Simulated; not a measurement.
# Charge state +1 of Mg_Zn in ZnS (F-43m)

How does the lattice of ZnS (F-43m) respond to Mg_Zn at charge +1, and which states lie at the filling edge? The model is a cell of 54 host atoms with 1 Zn taken out and 1 Mg put in.

Calculated with an electronic-structure code; plane-wave PAW DFT, r2SCAN; relaxation and single points of a defect supercell at fixed charge in a uniform background.

### Step 1. The starting structure

The cell holds 54 atoms: 26 Zn, 27 S and 1 Mg. Its edges and angles: a = 11.435 Å, b = 11.435 Å, c = 11.435 Å, α = 60.0°, β = 60.0°, γ = 60.0°. It derives from ZnS (space group F-43m). Nearest the centre at fractional (0.667, 0.333, 0.667): Mg47 at 0.00 Å, S22 at 2.33 Å, S40 at 2.33 Å, S24 at 2.33 Å, S28 at 2.33 Å, Zn43 at 3.81 Å, Zn35 at 3.81 Å, Zn11 at 3.81 Å. The cell carries charge +1.

Screening for the image-charge correction: ε∞ = 6.09, ε0 = 9.21, computed on the host (DFPT, PBEsol, on the r2SCAN cell), and a cell off the functional's own equilibrium shifts the ionic part.

The cell's shortest repeat is 11.4 Å.

The total moment is held at 1 μB.

### Step 2. Relaxation, r2SCAN

Each atom starts 0.05 Å or so off its site in a random direction: a symmetric start keeps its symmetry, and would miss off-centre moves and Jahn–Teller distortions. Forces are taken at one point at (¼, ¼, ¼). The cell holds 1 electron fewer than the neutral one, with a uniform background that keeps it neutral on the whole. The electron count is odd, so at least one spin is unpaired; this run locks the moment at 1 μB.

A first try with fixed occupations did not converge (80 cycles in all, 8.3 min). This run has a Fermi–Dirac width of 0.01 eV.

qp1_M1.relax_smeared/input.yaml

```yaml
crystal:
  lattice:
    - [0.0, 8.08548368, 8.08548368]
    - [8.08548368, 0.0, 8.08548368]
    - [8.08548368, 8.08548368, 0.0]
  atoms:
    - { symbol: Zn, position: [0.0, 0.0, 0.0] }
    - { symbol: S, position: [0.25, 0.25, 0.25] }
    - { symbol: Zn, position: [0.0, 0.0, 0.33333333] }
    - { symbol: S, position: [0.25, 0.25, 0.58333333] }
    - { symbol: Zn, position: [0.0, 0.0, 0.66666667] }
    - { symbol: S, position: [0.25, 0.25, 0.91666667] }
    - { symbol: Zn, position: [0.0, 0.33333333, 0.0] }
    - { symbol: S, position: [0.25, 0.58333333, 0.25] }
    - { symbol: Zn, position: [0.0, 0.33333333, 0.33333333] }
    - { symbol: S, position: [0.25, 0.58333333, 0.58333333] }
    - { symbol: Zn, position: [0.0, 0.33333333, 0.66666667] }
    - { symbol: S, position: [0.25, 0.58333333, 0.91666667] }
    - { symbol: Zn, position: [0.0, 0.66666667, 0.0] }
    - { symbol: S, position: [0.25, 0.91666667, 0.25] }
    - { symbol: Zn, position: [0.0, 0.66666667, 0.33333333] }
    - { symbol: S, position: [0.25, 0.91666667, 0.58333333] }
    - { symbol: Zn, position: [0.0, 0.66666667, 0.66666667] }
    - { symbol: S, position: [0.25, 0.91666667, 0.91666667] }
    - { symbol: Zn, position: [0.33333333, 0.0, 0.0] }
    - { symbol: S, position: [0.58333333, 0.25, 0.25] }
    - { symbol: Zn, position: [0.33333333, 0.0, 0.33333333] }
    - { symbol: S, position: [0.58333333, 0.25, 0.58333333] }
    - { symbol: Zn, position: [0.33333333, 0.0, 0.66666667] }
    - { symbol: S, position: [0.58333333, 0.25, 0.91666667] }
    - { symbol: Zn, position: [0.33333333, 0.33333333, 0.0] }
    - { symbol: S, position: [0.58333333, 0.58333333, 0.25] }
    - { symbol: Zn, position: [0.33333333, 0.33333333, 0.33333333] }
    - { symbol: S, position: [0.58333333, 0.58333333, 0.58333333] }
    - { symbol: Zn, position: [0.33333333, 0.33333333, 0.66666667] }
    - { symbol: S, position: [0.58333333, 0.58333333, 0.91666667] }
    - { symbol: Zn, position: [0.33333333, 0.66666667, 0.0] }
    - { symbol: S, position: [0.58333333, 0.91666667, 0.25] }
    - { symbol: Zn, position: [0.33333333, 0.66666667, 0.33333333] }
    - { symbol: S, position: [0.58333333, 0.91666667, 0.58333333] }
    - { symbol: Zn, position: [0.33333333, 0.66666667, 0.66666667] }
    - { symbol: S, position: [0.58333333, 0.91666667, 0.91666667] }
    - { symbol: Zn, position: [0.66666667, 0.0, 0.0] }
    - { symbol: S, position: [0.91666667, 0.25, 0.25] }
    - { symbol: Zn, position: [0.66666667, 0.0, 0.33333333] }
    - { symbol: S, position: [0.91666667, 0.25, 0.58333333] }
    - { symbol: Zn, position: [0.66666667, 0.0, 0.66666667] }
    - { symbol: S, position: [0.91666667, 0.25, 0.91666667] }
    - { symbol: Zn, position: [0.66666667, 0.33333333, 0.0] }
    - { symbol: S, position: [0.91666667, 0.58333333, 0.25] }
    - { symbol: Zn, position: [0.66666667, 0.33333333, 0.33333333] }
    - { symbol: S, position: [0.91666667, 0.58333333, 0.58333333] }
    - { symbol: Mg, position: [0.66666667, 0.33333333, 0.66666667] }
    - { symbol: S, position: [0.91666667, 0.58333333, 0.91666667] }
    - { symbol: Zn, position: [0.66666667, 0.66666667, 0.0] }
    - { symbol: S, position: [0.91666667, 0.91666667, 0.25] }
    - { symbol: Zn, position: [0.66666667, 0.66666667, 0.33333333] }
    - { symbol: S, position: [0.91666667, 0.91666667, 0.58333333] }
    - { symbol: Zn, position: [0.66666667, 0.66666667, 0.66666667] }
    - { symbol: S, position: [0.91666667, 0.91666667, 0.91666667] }
  host:
    repeats: [3, 3, 3]
    atoms:
      - { symbol: Zn, position: [0.0, 0.0, 0.0] }
      - { symbol: S, position: [0.75, 0.75, 0.75] }
total_charge: 1
basis:
  ecutwfc: 500
  xc_grid: 2
hamiltonian:
  xc: r2scan
  pseudopotentials: { kind: paw, paw: { folder: soft_1 } }
kpoints:
  mp_grid: { grid: [1, 1, 1], shift: [0.25, 0.25, 0.25] }
magnetization:
  spin_polarized: true
  initial_magnetization: 1
  spin_locking: { lock_magnetization: hard }
scf:
  occupations: { method: fermi_dirac, width: 0.01 }
  max_iter: 80
output:
  forces: true
  charged_corrections:
    epsilon: 6.09
    static_epsilon: 9.21
    defect_position: [0.666667, 0.333333, 0.666667]
relax:
  f_tol: 0.02
  max_steps: 80
  random_displacement: { amplitude: 0.05, seed: 6234 }
checkpoint:
  write: "../qp1_M1.relax_smeared.run"
  compress: false
  write_wavefunctions: true
  write_every: 100000
```

Command:

```bash
> dft run input.yaml --threads 4 --pin off --max-ram 15073MiB --backend cpu --events-out ev --progress --plain --runs-dir out
```

Numbers of over 12 decimals in the logs are rounded to 6 here.

Log:

```text
[... repeated set-up lines and file paths are left out, and long positions are rounded to six places ...]
Warning: This run holds its total moment fixed (magnetization.spin_locking.lock_magnetization: hard) and mixes its density by anderson or broyden (scf.mixing.algorithm, typed or taken by auto). [...]
Engine: dft, aarch64-unknown-linux-gnu
Pseudopotentials: kind: paw
Pseudopotential: Zn, paw, valence charge 12, recommended cutoff 500 eV (meta_gga), soft_1/Zn.paw
Pseudopotential: S, paw, valence charge 6, recommended cutoff 500 eV (meta_gga), soft_1/S.paw
Pseudopotential: Mg, paw, valence charge 10, recommended cutoff 500 eV (meta_gga), soft_1/Mg.paw
Functional definition: r2SCAN
  parameter k0 = 0.174
  parameter k1 = 0.065
  parameter a1 = 4.9479
  exchange = r2scan_x(k0 = k0, k1 = k1, a1 = a1)
  correlation = r2scan_c
Crystal: 54 atoms, lattice volume = 1057.178 Å³
Basis set: ecut = 500 eV, 26813 PW (Γ), exchange–correlation on 180×180×180 points (8 copies of the dense FFT grid, shifted against one another)
Bands: 296, of which v1, the nominal top of the filled ones, is band 242 counted from 1 (241 counted from 0)
Symmetry: 1 space group operations
k-points: 1
Non-local potential: Zn, projectors of the file, l = 0: 2, l = 1: 2, l = 2: 3, l = 3: 1
Non-local potential: S, projectors of the file, l = 0: 2, l = 1: 2, l = 2: 1
Non-local potential: Mg, projectors of the file, l = 0: 3, l = 1: 2, l = 2: 1
PAW form: soft (Blöchl's): semilocal exchange-correlation on the pseudo side does not see the compensation charge
PAW frozen core: Zn, regenerated for the run's functional (the file was generated under x = pbe(κ = 0.804, μ = 0.219515), c = pbe(β = 0.066725))
PAW frozen core: S, regenerated for the run's functional (the file was generated under x = pbe(κ = 0.804, μ = 0.219515), c = pbe(β = 0.066725))
PAW frozen core: Mg, regenerated for the run's functional (the file was generated under x = pbe(κ = 0.804, μ = 0.219515), c = pbe(β = 0.066725))
PAW one-centre angular grid: Zn, 590 points (default); XC on 160 Gauss nodes
PAW one-centre angular grid: S, 302 points (default); XC on 160 Gauss nodes
PAW one-centre angular grid: Mg, 302 points (default); XC on 224 Gauss nodes
Initial density: superposition of atomic densities (chi_scale 0.1, normalization cell, long waves kept (reshape's long-wave potential 0.06 eV rms))
Starting moments: Σ|m| = 1 μB on 54 of 54 sites
Initial wavefunctions: pseudopotential atomic-orbital guess
Functional: x = r2scan, c = r2scan; τ floored in thin density (d = 2e-4 eV/Å³)
SCF iter   1: F=—  HF=-112910.491536 eV  |F-HF|=—  |Δ(HF+E_count)|=         —  Δρ=3.11e-2 (↑2.97e-2 ↓3.11e-2)  dr2=2.14e1  dr2_τ=1.01e-1  dr2_m=1.29e-2  M=1.000 μB ∫|m|=1.017 μB  β_m=1.20  ethr=3.10e-3  ⟨swp⟩=6.0  Hψ=2646  notcnv=0  defer=72
preconditioner: auto → Kerker (q_TF=auto, 2.394 Å⁻¹)  [metal: Δε(μ)=0.002 eV  Ē_g=11.888 eV  σ=0.010 eV  W_gap=0.06  n_scr=258 (ndim 8)  ℏωp=24.9 eV  f_vac=0.000  D(μ)=49.83/eV (n_scr^D=458)]
spin=Collinear: Kerker preconditioning applied to the charge; magnetization (m = ρ↑ − ρ↓) channel mixes plain (no charge-response kernel on spin).
SCF iter   2: F=—  HF=-112907.879185 eV  |F-HF|=—  |Δ(HF+E_count)|=    2.61e0  Δρ=1.80e-2 (↑1.80e-2 ↓1.76e-2)  dr2=8.90e0  dr2_τ=1.50e-2  dr2_m=8.29e-4  M=1.000 μB ∫|m|=1.123 μB  β_m=1.20  ethr=3.10e-3  ⟨swp⟩=2.0  Hψ=968  notcnv=0  defer=98  κ⁻¹=1.0e0(r=1)
SCF iter   3: F=—  HF=-112907.398215 eV  |F-HF|=—  |Δ(HF+E_count)|=   4.81e-1  Δρ=6.25e-3 (↑6.19e-3 ↓6.25e-3)  dr2=1.97e0  dr2_τ=3.58e-3  dr2_m=1.94e-3  M=1.000 μB ∫|m|=1.158 μB  β_m=1.20  ethr=1.84e-3  ⟨swp⟩=5.0  Hψ=966  notcnv=0  defer=98  κ⁻¹=2.0e-2(r=2)
SCF iter   4: F=—  HF=-112907.322914 eV  |F-HF|=—  |Δ(HF+E_count)|=   7.53e-2  Δρ=3.02e-3 (↑2.20e-3 ↓3.02e-3)  dr2=3.16e-1  dr2_τ=1.53e-3  dr2_m=4.84e-3  M=1.000 μB ∫|m|=1.117 μB  β_m=1.20  ethr=4.08e-4  ⟨swp⟩=4.0  Hψ=1199  notcnv=0  defer=90  κ⁻¹=9.3e-3(r=3)
SCF iter   5: F=—  HF=-112907.409247 eV  |F-HF|=—  |Δ(HF+E_count)|=   8.63e-2  Δρ=2.53e-3 (↑2.53e-3 ↓2.40e-3)  dr2=1.69e-1  dr2_τ=6.30e-4  dr2_m=1.63e-4  M=1.000 μB ∫|m|=1.125 μB  β_m=1.20  ethr=6.55e-5  ⟨swp⟩=4.0  Hψ=1007  notcnv=0  defer=90  κ⁻¹=1.8e-3(r=4)
SCF iter   6: F=—  HF=-112907.360093 eV  |F-HF|=—  |Δ(HF+E_count)|=   4.92e-2  Δρ=7.06e-4 (↑6.52e-4 ↓7.06e-4)  dr2=3.90e-2  dr2_τ=7.25e-5  dr2_m=3.11e-4  M=1.000 μB ∫|m|=1.139 μB  β_m=1.20  ethr=3.49e-5  ⟨swp⟩=4.5  Hψ=1016  notcnv=0  defer=90  κ⁻¹=7.4e-4(r=5)
SCF iter   7: F=—  HF=-112907.352156 eV  |F-HF|=—  |Δ(HF+E_count)|=   7.94e-3  Δρ=7.78e-4 (↑7.21e-4 ↓7.78e-4)  dr2=2.43e-2  dr2_τ=5.98e-5  dr2_m=2.32e-5  M=1.000 μB ∫|m|=1.137 μB  β_m=1.20  ethr=8.08e-6  ⟨swp⟩=5.0  Hψ=538  notcnv=0  defer=90  κ⁻¹=1.1e-4(r=6)
SCF iter   8: F=—  HF=-112907.373351 eV  |F-HF|=—  |Δ(HF+E_count)|=   2.12e-2  Δρ=4.21e-4 (↑4.21e-4 ↓4.21e-4)  dr2=1.05e-2  dr2_τ=1.33e-5  dr2_m=3.18e-5  M=1.000 μB ∫|m|=1.132 μB  β_m=1.20  ethr=5.02e-6  ⟨swp⟩=5.0  Hψ=1032  notcnv=0  defer=90  κ⁻¹=2.7e-5(r=7)
SCF iter   9: F=—  HF=-112907.368335 eV  |F-HF|=—  |Δ(HF+E_count)|=   5.02e-3  Δρ=3.50e-4 (↑3.36e-4 ↓3.50e-4)  dr2=5.75e-3  dr2_τ=1.15e-5  dr2_m=5.20e-5  M=1.000 μB ∫|m|=1.136 μB  β_m=1.20  ethr=2.17e-6  ⟨swp⟩=3.0  Hψ=1003  notcnv=0  defer=90  κ⁻¹=1.9e-5(r=8)
SCF iter  10: F=—  HF=-112907.367197 eV  |F-HF|=—  |Δ(HF+E_count)|=   1.14e-3  Δρ=3.02e-4 (↑2.16e-4 ↓3.02e-4)  dr2=2.91e-3  dr2_τ=5.52e-6  dr2_m=4.66e-5  M=1.000 μB ∫|m|=1.137 μB  β_m=1.20  ethr=1.19e-6  ⟨swp⟩=2.0  Hψ=1094  notcnv=0  defer=90  κ⁻¹=1.8e-5(r=8)
SCF iter  11: F=—  HF=-112907.368212 eV  |F-HF|=—  |Δ(HF+E_count)|=   1.02e-3  Δρ=2.49e-4 (↑1.87e-4 ↓2.49e-4)  dr2=2.31e-3  dr2_τ=3.46e-6  dr2_m=2.13e-5  M=1.000 μB ∫|m|=1.135 μB  β_m=1.20  ethr=6.03e-7  ⟨swp⟩=2.5  Hψ=974  notcnv=0  defer=90  κ⁻¹=5.3e-5(r=8)
SCF iter  12: F=—  HF=-112907.369003 eV  |F-HF|=—  |Δ(HF+E_count)|=   7.91e-4  Δρ=1.63e-4 (↑1.43e-4 ↓1.63e-4)  dr2=1.03e-3  dr2_τ=2.33e-6  dr2_m=2.22e-5  M=1.000 μB ∫|m|=1.135 μB  β_m=1.20  ethr=4.79e-7  ⟨swp⟩=3.0  Hψ=1000  notcnv=0  defer=90  κ⁻¹=2.4e-4(r=8)
SCF iter  13: F=—  HF=-112907.368697 eV  |F-HF|=—  |Δ(HF+E_count)|=   3.06e-4  Δρ=1.41e-4 (↑9.65e-5 ↓1.41e-4)  dr2=4.65e-4  dr2_τ=1.53e-6  dr2_m=2.57e-5  M=1.000 μB ∫|m|=1.136 μB  β_m=1.20  ethr=2.13e-7  ⟨swp⟩=2.0  Hψ=982  notcnv=0  defer=90  κ⁻¹=2.6e-4(r=8)
SCF iter  14: F=—  HF=-112907.368709 eV  |F-HF|=—  |Δ(HF+E_count)|=   1.12e-5  Δρ=1.29e-4 (↑9.86e-5 ↓1.29e-4)  dr2=3.87e-4  dr2_τ=1.01e-6  dr2_m=1.03e-5  M=1.000 μB ∫|m|=1.135 μB  β_m=1.20  ethr=9.63e-8  ⟨swp⟩=2.0  Hψ=1031  notcnv=0  defer=90  κ⁻¹=4.7e-4(r=8)
[...]
SCF iter   7: F=—  HF=-112908.081430 eV  |F-HF|=—  |Δ(HF+E_count)|=   7.98e-5  Δρ=2.36e-5 (↑1.13e-5 ↓2.36e-5)  dr2=8.61e-6  dr2_τ=9.91e-8  dr2_m=1.06e-6  M=1.000 μB ∫|m|=1.136 μB  β_m=1.20  ethr=1.10e-8  ⟨swp⟩=3.0  Hψ=1209  notcnv=0  defer=96  κ⁻¹=2.0e-4(r=6)
SCF iter   8: F=—  HF=-112908.081437 eV  |F-HF|=—  |Δ(HF+E_count)|=   7.04e-6  Δρ=9.47e-6 (↑8.89e-6 ↓9.47e-6)  dr2=4.35e-6  dr2_τ=9.44e-9  dr2_m=2.79e-8  M=1.000 μB ∫|m|=1.135 μB  β_m=1.20  ethr=1.78e-9  ⟨swp⟩=2.5  Hψ=1205  notcnv=0  defer=96  κ⁻¹=1.2e-4(r=7)
SCF iter   9: F=—  HF=-112908.081438 eV  |F-HF|=—  |Δ(HF+E_count)|=   1.47e-6  Δρ=5.15e-6 (↑4.46e-6 ↓5.15e-6)  dr2=1.35e-6  dr2_τ=2.59e-9  dr2_m=4.62e-8  M=1.000 μB ∫|m|=1.135 μB  β_m=1.20  ethr=9.00e-10  ⟨swp⟩=2.0  Hψ=565  notcnv=0  defer=96  κ⁻¹=7.0e-5(r=8)
SCF iter  10: F=—  HF=-112908.081438 eV  |F-HF|=—  |Δ(HF+E_count)|=   4.40e-8  Δρ=2.45e-6 (↑2.45e-6 ↓2.35e-6)  dr2=2.55e-7  dr2_τ=6.70e-10  dr2_m=1.29e-9  M=1.000 μB ∫|m|=1.135 μB  β_m=1.20  ethr=2.80e-10  ⟨swp⟩=2.0  Hψ=972  notcnv=0  defer=96  κ⁻¹=2.1e-5(r=8)
SCF iter  11: F=—  HF=-112908.081438 eV  |F-HF|=—  |Δ(HF+E_count)|=   2.03e-7  Δρ=1.69e-6 (↑1.48e-6 ↓1.69e-6)  dr2=1.65e-7  dr2_τ=3.09e-10  dr2_m=1.17e-9  M=1.000 μB ∫|m|=1.135 μB  β_m=1.20  ethr=2.07e-11  ⟨swp⟩=4.0  Hψ=1601  notcnv=0  κ⁻¹=9.1e-6(r=8)
SCF iter  12: F=-112908.081439 eV  HF=-112908.081439 eV  |F-HF|=1.28e-8  |Δ(HF+E_count)|=   6.36e-8  Δρ=8.70e-7 (↑7.07e-7 ↓8.70e-7)  dr2=5.26e-8  dr2_τ=1.27e-10  dr2_m=8.77e-10  M=1.000 μB ∫|m|=1.135 μB  ethr=2.07e-11  ⟨swp⟩=2.0  Hψ=1960  notcnv=0
SCF 6 converged in 12 iterations: F = -112908.081439 eV  dr2 = 5.26e-8
relax step   6: F+E_penalty+E_count = -112908.08143855 eV  Δ(F+E_penalty+E_count) = -8.634e-4 eV  max|allowed force component| = 6.843e-3 eV/Å  Δτ_max = 0.0053 Å  (12 SCF iters, accepted)
NSCF: frozen V_eff on 1 k-points
the band table was solved once a step of the walk had ended and its energy, with any forces and stress, was formed, with the checks that follow a solve (2438 applications of the Hamiltonian). They found nothing against the state; [...]
iter 1 solved again at ethr=1.08e-11 eV; its pass at ethr=3.10e-3 eV (dr2=5.23e-8 eV) is discarded
SCF iter   1: F=—  HF=-112908.081439 eV  |F-HF|=—  |Δ(HF+E_count)|=         —  Δρ=8.72e-7 (↑7.07e-7 ↓8.72e-7)  dr2=5.24e-8  dr2_τ=1.27e-10  dr2_m=8.81e-10  M=1.000 μB ∫|m|=1.135 μB  β_m=1.20  ethr=1.08e-11  ⟨swp⟩=1.0  Hψ=1648  notcnv=0
SCF iter   2: F=-112908.081439 eV  HF=-112908.081439 eV  |F-HF|=1.99e-8  |Δ(HF+E_count)|=   1.32e-8  Δρ=7.26e-7 (↑5.67e-7 ↓7.26e-7)  dr2=4.45e-8  dr2_τ=4.74e-11  dr2_m=3.50e-10  M=1.000 μB ∫|m|=1.135 μB  ethr=1.08e-11  ⟨swp⟩=3.0  Hψ=1553  notcnv=0
SCF 7 converged in 2 iterations: F = -112908.081439 eV  dr2 = 4.45e-8
NSCF: frozen V_eff on 1 k-points
the band table was solved once a step of the walk had ended and its energy, with any forces and stress, was formed, with the checks that follow a solve (1810 applications of the Hamiltonian). They found nothing against the state; [...]
SCF converged after 2 iterations
Stability not checked: this state was not tested for a lower state beside it, because the mixer in use, unlike msr1, does not test its closes by its own steps (another_mixer; see scf.mixing.algorithm and scf.lower_state_search)
Magnetization: 1.0000 μB (242.0000 up, 241.0000 down)
Absolute magnetization: 1.1410 μB (∫|ρ↑−ρ↓|, with the PAW one-centre terms)
Spin contamination: 0.0004 ħ² per cell (⟨S²⟩ above its minimum at these occupations)
Per-site moments (μB) at R_I (Å): [(0.00483666, 0.958452), (0.023172, 0.957654), (0.00482908, 0.958736), [... 51 left out ...]
Free energy (F): -112908.081439 eV
Harris-Foulkes:  -112908.081439 eV  (|F-HF|=1.99e-8)
Internal energy: -112908.067601 eV  (E = F + TS)
E sigma→0 (E₀):  -112908.074520 eV
Entropy (-TS):   -0.013837 eV (-0.256 meV/atom)
Fermi energy:    5.525197 (↑ 7.120322, ↓ 5.524984) eV
--- Per-component energies (eV) ---
  E_band       = -413.295466
  E_kinetic    = 6721.687024
  E_local      = -60987.789952  (includes V_loc(G=0)·N_el)
  E_nonlocal   = 22602.180018
  E_hartree    = 23252.797532
  E_xc         = -4105.348361
  E_vxc        = -3768.251564  (∫ρ·V_xc dr)
  E_paw        = -66785.389662  (= ΣΔE_a)
  E_vpaw       = -11669.834234  (= ΣTr[D̂ρ^β])
  E_aug_tail   = 0.001760  (compensation charges beyond the density's cutoff)
  E_vtau       = 183.115673  (kinetic-family band-sum trace: ∫τ·v_τ [+ j·A + Jᵃ·Aᵃ] dr)
  E_ewald      = -33598.468011
  E_core_change = -7.737948  (= ΣΔE_core)
  E_smearing   = -0.013837  (= −TS)
  E_closure    = -0.000000  (closes the sum)
  E_deformation_potential = 11.922943  (in the stress; not in F)
  Σ components = -112908.081439   (vs F -112908.081439, Δ=0.00e0)
--- Forces (eV/Å), atoms counted from 1 ---
  atom   1  Zn    -0.00138889     0.00090544    -0.00179992
  atom   2  S     -0.00267830    -0.00093962     0.00338369
  [... 8 atoms left out ...]
  atom  11  Zn    -0.00009354     0.00309544    -0.00128109
  [... 10 atoms left out ...]
  atom  22  S     -0.00276562    -0.00247390     0.00002117
  [... 1 atom left out ...]
  atom  24  S     -0.00137334    -0.00249420     0.00430105
  atom  25  Zn     0.00066388     0.00360911    -0.00212521
  [... 2 atoms left out ...]
  atom  28  S     -0.00315198     0.00231816     0.00047160
  [... 6 atoms left out ...]
  atom  35  Zn     0.00336702     0.00099426    -0.00256757
  [... 4 atoms left out ...]
  atom  40  S     -0.00127579     0.00164056     0.00047066
  [... 2 atoms left out ...]
  atom  43  Zn    -0.00016558     0.00140442    -0.00313891
  [... 3 atoms left out ...]
  atom  47  Mg    -0.00549402    -0.00686872     0.00076078
  [... 5 atoms left out ...]
  atom  53  Zn     0.00205446    -0.00040853    -0.00072827
  [... 1 atom left out ...]
  max |Σ_I F_I| component: 1.28e-3 eV/Å
--- Charged-cell corrections in eV (Makov–Payne, q = +1.000 e, ε = 9.210) ---
  F (periodic)     = -112908.081439  (uncorrected; the corrections below are reported, never added to it)
  E_corr1          = +0.221642  (monopole, q²α_M/2εL)
  F Makov-Payne    = -112907.859796  (F + E_corr1; no measured alignment; for a localised charge, not one spread in a band: unchecked)
  no potential alignment in this run, which stands beside a crystal: run the host's input off dft write-host-input, and read the two finished runs by dft place-levels (neither reads a slab, a wire or a sheet, whose cell leaves a vacuum)
--- Band table (eV) ---
  k-point 0 ↑: bands = ["-71.6932", "-36.7985", "-36.7968", "-36.7964", [... 288 left out ...] "12.8305", "12.8786", "12.8790", "12.9899"]
  k-point 0 ↓: bands = ["-71.6933", "-36.7987", "-36.7968", "-36.7963", [... 288 left out ...] "12.8431", "12.8876", "12.8882", "13.0022"]
--- Relaxed structure (6 steps of the walk, 5 accepted, 0 SCFs on fresh bases) ---
  F+E_penalty+E_count = -112908.08143855 eV   max|allowed force component| = 6.843e-3 eV/Å
  atoms:
    - { symbol: Zn, position: [0.000182, -0.000341, -0.000790] }
    - { symbol: S, position: [0.250813, 0.249779, 0.250134] }
    [... 8 atoms left out ...]
    - { symbol: Zn, position: [0.002057, 0.332865, 0.665900] }
    [... 10 atoms left out ...]
    - { symbol: S, position: [0.581497, 0.247513, 0.580764] }
    [... 1 atom left out ...]
    - { symbol: S, position: [0.580827, 0.246737, 0.925717] }
    - { symbol: Zn, position: [0.332049, 0.332827, 0.001070] }
    [... 2 atoms left out ...]
    - { symbol: S, position: [0.580918, 0.592038, 0.580217] }
    [... 6 atoms left out ...]
    - { symbol: Zn, position: [0.332174, 0.667928, 0.665832] }
    [... 4 atoms left out ...]
    - { symbol: S, position: [0.925920, 0.247020, 0.580200] }
    [... 2 atoms left out ...]
    - { symbol: Zn, position: [0.666841, 0.332769, 0.001370] }
    [... 3 atoms left out ...]
    - { symbol: Mg, position: [0.667365, 0.333469, 0.667210] }
    [... 5 atoms left out ...]
    - { symbol: Zn, position: [0.666902, 0.668008, 0.665943] }
    [... 1 atom left out ...]
```

The job ended after 12 min (4 threads of Arm Neoverse V1, shared host; peak memory 4.9 GiB; 46 min of CPU time).

(Continued in part 2 of 2.)

[Logs are printed without paths, hosts, clocks, repeated set-up lines and the standing remarks that a program may print on its own settings, such as how far it seeks lower states.]

[Hosts, paths, dates, database ids (printed as entryN), source tags and the programs' standing remarks are cut or masked in the printed files.]

[A defect's name tells the site on which it was built; relaxed atoms can leave that site.]

[For some hosts the program warned that the k-mesh of the response run may be too coarse for force constants and the static dielectric constant; such warnings are not shown here.]
